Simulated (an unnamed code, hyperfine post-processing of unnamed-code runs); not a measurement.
# Fermi-contact shifts in LiCoPO4, part 2 of 2

Aim: the shifts that the unpaired electrons of Co give to the NMR lines of 7Li, 31P and 17O in LiCoPO4 at 340 K.

DFT, PBEsol+U, plane-wave PAW, default files, collinear spin, scalar-relativistic.

So far. Step 2 (Saturated spin state): Spin density in the ab plane at fractional z = 0.491, with atoms of Co and P and Li within 0.2 Å of it.

### Step 3. Reversing single moments

Above the ordering point the moments are not free: their couplings set the Weiss constant, which scales every shift. Reversing one ion measures these couplings, and shows at once how much of each shift that ion sends.

Input file input.yaml:

```yaml
crystal:
  lattice:
    - [11.04183, 0.0, 0.0]
    - [0.0, 6.132135, 0.0]
    - [0.0, 0.0, 5.016278]
  atoms:
    - { symbol: Co, position: [0.6641342513, 0.9661793701, 0.9932115722], spin: -2.5 }
    - { symbol: Co, position: [0.3358657487, 0.0338206299, 0.4932115722], spin: 2.5 }
    - { symbol: Co, position: [0.8358657487, 0.4661793701, 0.4932115722], spin: 2.5 }
    - { symbol: Co, position: [0.1641342513, 0.5338206299, 0.9932115722], spin: 2.5 }
    - { symbol: P, position: [0.0893144251, 0.2723227291, 0.4962980374] }
    - { symbol: P, position: [0.9106855749, 0.7276772709, 0.9962980374] }
    - { symbol: P, position: [0.4106855749, 0.7723227291, 0.9962980374] }
    - { symbol: P, position: [0.5893144251, 0.2276772709, 0.4962980374] }
    - { symbol: O, position: [0.8527217195, 0.5158755512, 0.8825235462] }
    - { symbol: O, position: [0.5415652553, 0.7421489576, 0.8863154794] }
    - { symbol: O, position: [0.5855058311, 0.2092235142, 0.8045633108] }
    - { symbol: O, position: [0.3373224288, 0.5656290952, 0.9168418366] }
    - { symbol: O, position: [0.6626775712, 0.4343709048, 0.4168418366] }
    - { symbol: O, position: [0.8373224288, 0.9343709048, 0.9168418366] }
    - { symbol: O, position: [0.6472782805, 0.0158755512, 0.3825235462] }
    - { symbol: O, position: [0.0855058311, 0.2907764858, 0.8045633108] }
    - { symbol: O, position: [0.9584347447, 0.2421489576, 0.3863154794] }
    - { symbol: O, position: [0.4584347447, 0.2578510424, 0.3863154794] }
    - { symbol: O, position: [0.9144941689, 0.7092235142, 0.3045633108] }
    - { symbol: O, position: [0.1472782805, 0.4841244488, 0.3825235462] }
    - { symbol: O, position: [0.4144941689, 0.7907764858, 0.3045633108] }
    - { symbol: O, position: [0.0415652553, 0.7578510424, 0.8863154794] }
    - { symbol: O, position: [0.3527217195, 0.9841244488, 0.8825235462] }
    - { symbol: O, position: [0.1626775712, 0.0656290952, 0.4168418366] }
    - { symbol: Li, position: [0.0665271097, 0.7875506883, 0.4911372174] }
    - { symbol: Li, position: [0.4334728903, 0.2875506883, 0.9911372174] }
    - { symbol: Li, position: [0.9334728903, 0.2124493117, 0.9911372174] }
    - { symbol: Li, position: [0.5665271097, 0.7124493117, 0.4911372174] }
magnetization:
  spin_polarized: true
kpoints:
  mp_grid: { grid: [3, 4, 5] }
scf:
  lower_state_search: "off"
  occupations: { method: fermi_dirac, width: 0.02 }
hamiltonian:
  xc: pbesol
  hubbard: [{ species: Co, l: d, u_eff: 3.3 }]
output:
  efg:
    contact_densities: true
    quadrupole_moments_barn: { Co: 0.42, O: -0.02558, Li: -0.0401 }
  forces: false
```

Launch:

```console
> dft run input.yaml --threads 8 --pin off --max-ram 16384MiB --backend cpu --events-out ev --progress --plain --runs-dir out
```

Output:

```text
[a pick of lines, long numbers rounded; other set-up, energy and force rows are left out]
[...]
atom   1  Co V_zz =    -3.857126   η = 0.7719   by run symmetry: allowed   C_q = -39.1713 MHz
[...]
atom   2  Co V_zz =    -3.844204   η = 0.7579   by run symmetry: allowed   C_q = -39.0400 MHz
[...]
atom   3  Co V_zz =    -3.837377   η = 0.7745   by run symmetry: allowed   C_q = -38.9707 MHz
[...]
atom   4  Co V_zz =    -3.855400   η = 0.7603   by run symmetry: allowed   C_q = -39.1537 MHz
[...]
atom   5  P  V_zz =    -0.656594   η = 0.6799   by run symmetry: allowed
[...]
atom   6  P  V_zz =    -0.650665   η = 0.6763   by run symmetry: allowed
[...]
atom   7  P  V_zz =    -0.649673   η = 0.6757   by run symmetry: allowed
[...]
atom   8  P  V_zz =    -0.653783   η = 0.6760   by run symmetry: allowed
[...]
atom   9  O  V_zz =    +8.809575   η = 0.5701   by run symmetry: allowed   C_q = -5.4489 MHz
[...]
atom  14  O  V_zz =    +8.916642   η = 0.6130   by run symmetry: allowed   C_q = -5.5151 MHz
[...]
atom  15  O  V_zz =    +8.810768   η = 0.5702   by run symmetry: allowed   C_q = -5.4497 MHz
[...]
atom  16  O  V_zz =    +8.942072   η = 0.5914   by run symmetry: allowed   C_q = -5.5309 MHz
[...]
atom  21  O  V_zz =    +8.943206   η = 0.5897   by run symmetry: allowed   C_q = -5.5316 MHz
[...]
atom  22  O  V_zz =    +8.824428   η = 0.5244   by run symmetry: allowed   C_q = -5.4581 MHz
[...]
atom  23  O  V_zz =    +8.809476   η = 0.5702   by run symmetry: allowed   C_q = -5.4489 MHz
[...]
atom  24  O  V_zz =    +8.907884   η = 0.6121   by run symmetry: allowed   C_q = -5.5097 MHz
[...]
atom  25  Li V_zz =    +0.102978   η = 0.9486   by run symmetry: allowed   C_q = -0.0998 MHz
[...]
atom  26  Li V_zz =    +0.103047   η = 0.9468   by run symmetry: allowed   C_q = -0.0999 MHz
[...]
atom  27  Li V_zz =    +0.103035   η = 0.9476   by run symmetry: allowed   C_q = -0.0999 MHz
[...]
atom  28  Li V_zz =    +0.102980   η = 0.9491   by run symmetry: allowed   C_q = -0.0999 MHz
[...]
Occupation matrices written to <dir>
```

Run time: 72 s. Hardware: 8 threads of Intel Xeon Platinum 8488C (Sapphire Rapids), shared host; peak memory 3.6 GiB.

The parallel state has -33126.1638 eV at zero smearing. Each flip reverses one ion with all its periodic images. It gives an energy and, by half the change of the contact field, the share of that set of ions in each shift at 340 K (ppm; atoms of one site can get unlike shares):

| atom reversed | energy (eV) | change (meV) | Li | P | O(1) | O(2) | O(3) | O(4) |
| --- | --- | --- | --- | --- | --- | --- | --- | --- |
| Co1 | -33126.1720 | -8.2 | -36 / -3.2 / -0.8 / 69 | -0.9 / 1410 / 1810 / 2190 | -42 / 20 / 81 / 10100 | -3.0 / 354 / 707 / 9330 | -3.8 / 7.6 / 19 / 10200 | 0.1 / 172 / 923 / 7180 |

In mean-field theory Θ = ΔE (S + 1) / (6 S k_B): Θ = -27 K. Couplings between an ion and its own images are missing, but in this cell they lie beyond the nearest magnetic neighbours. Θ = 0 is used for the shifts.

### Step 4. Cost against result

Spin transfer to the ligands hangs on how far the functional delocalises the open shell, so other levels show how much the fields depend on it.

Contact fields (T) with all moments parallel; times on 8 threads of Intel Xeon Platinum 8488C (Sapphire Rapids), shared host.

| level | moment (μB) | time | Li | P | O(1) | O(2) | O(3) | O(4) |
| --- | --- | --- | --- | --- | --- | --- | --- | --- |
| PBEsol +U Co 3.3 eV | 12.00 | 42 s | 0.00870 | 1.64 | 3.09 | 3.15 | 3.11 | 2.51 |
| PBEsol | 12.00 | 25 s | 0.0171 | 1.45 | 3.62 | 3.76 | 3.58 | 3.00 |
| LDA +U Co 5 eV | 12.00 | 35 s | 0.00274 | 1.48 | 2.72 | 2.78 | 2.76 | 2.15 |

### Step 5. Scaling to the paramagnet

The shift is δ = B · g μB (S + 1) / (3 k_B (T − Θ)) with g = 2; at 340 K and Θ = 0 K one tesla gives 3293 ppm. The anisotropy is a sum over point dipoles on the Co ions, scaled alike; on atoms bound to Co, spin in their own p shell adds an anisotropy that this leaves out.

| site | nucleus | δ_iso (ppm) | with the calculated Θ | reduced anisotropy (ppm) | asymmetry |
| --- | --- | --- | --- | --- | --- |
| Li | 7Li | 29 | 27 | 336 | 0.82 |
| P | 31P | 5410 | 5020 | 554 | 0.84 |
| O(1) | 17O | 10200 | 9440 | 2430 | 0.12 |
| O(2) | 17O | 10400 | 9630 | 2000 | 0.15 |
| O(3) | 17O | 10200 | 9500 | 1990 | 0.28 |
| O(4) | 17O | 8280 | 7680 | 2070 | 0.14 |

The reduced anisotropy is δ_zz − δ_iso, with zz the principal value farthest from δ_iso. The Weiss constant adds its own doubt: exchange couplings from semilocal functionals with a U can miss even their sign, and a Θ lower by 100 K would lower every shift by 23 %.

7Li MAS at 11.7 T (193.6 MHz), 60 kHz, 340 K; contact and dipolar shift alone, no orbital or quadrupolar part; lines under 1.5 % of the strongest are left out. Lines of the NMR spectrum (strongest = 100):

| position (ppm) | label | intensity |
| --- | --- | --- |
| -281.3 | Li -1 | 11 |
| 28.6 | Li centre | 100 |
| 338.5 | Li +1 | 10 |
| 648.4 | Li +2 | 1.8 |

31P MAS at 11.7 T (201.8 MHz), 60 kHz, 340 K; contact and dipolar shift alone, no orbital or quadrupolar part; lines under 1.5 % of the strongest are left out. NMR lines, with heights relative to the strongest:

| position (ppm) | label | intensity |
| --- | --- | --- |
| 4818.8 | P -2 | 7.1 |
| 5116.1 | P -1 | 37 |
| 5413.4 | P centre | 100 |
| 5710.6 | P +1 | 32 |
| 6007.9 | P +2 | 9.0 |

### Step 6. Outcome

```
spin of Co                                   : 1.50
Weiss constant, mean field (rough, not used) : -27 K
7Li contact shift at 340 K, Θ = 0 K          : 29 ppm
31P contact shift at 340 K, Θ = 0 K          : 5410 ppm
17O contact shift at 340 K, Θ = 0 K          : 10200, 10400, 10200, 8280 ppm
```

At 340 K the Co moments shift 7Li on Li by 29 ppm, 31P on P by 5410 ppm, 17O on O(1) by 10200 ppm, 17O on O(2) by 10400 ppm, 17O on O(3) by 10200 ppm and 17O on O(4) by 8280 ppm, scaled with a pure Curie law. No measured Weiss constant is at hand, and the one from single flips is too rough to scale with, so the shifts are given for a pure Curie law; each 30 K of Θ would move them by about 9 %. The calculated Θ of -27 K would multiply them by 0.93. Over the levels shown that keep the moment, the field at Li runs from 0.00274 T (LDA +U Co 5 eV) to 0.0171 T (PBEsol). 1 further run of this session (trial settings, or flips that did not finish) is not shown. All this holds only well above the ordering temperature and the strongest exchange, neither of which is computed. The orbital (chemical) shift and the pseudocontact shift from g anisotropy are not included. The moment is taken as spin only; Co in this state can carry an orbital part, which raises the real effective moment. For anions bound to the magnetic ion the point-dipole anisotropy lacks the spin in their own p orbitals, and their lines are broad and relax fast. The dipole sum is for a spherical crystallite; bulk susceptibility, which broadens real lines, and quadrupolar couplings are left out.

[Logs are printed without paths, hosts, clocks, repeated set-up lines and the standing remarks that a program may print on its own settings, such as how far it seeks lower states.]

[Hosts, paths, dates, database ids (printed as entryN), source tags and the programs' standing remarks are cut or masked in the printed files.]
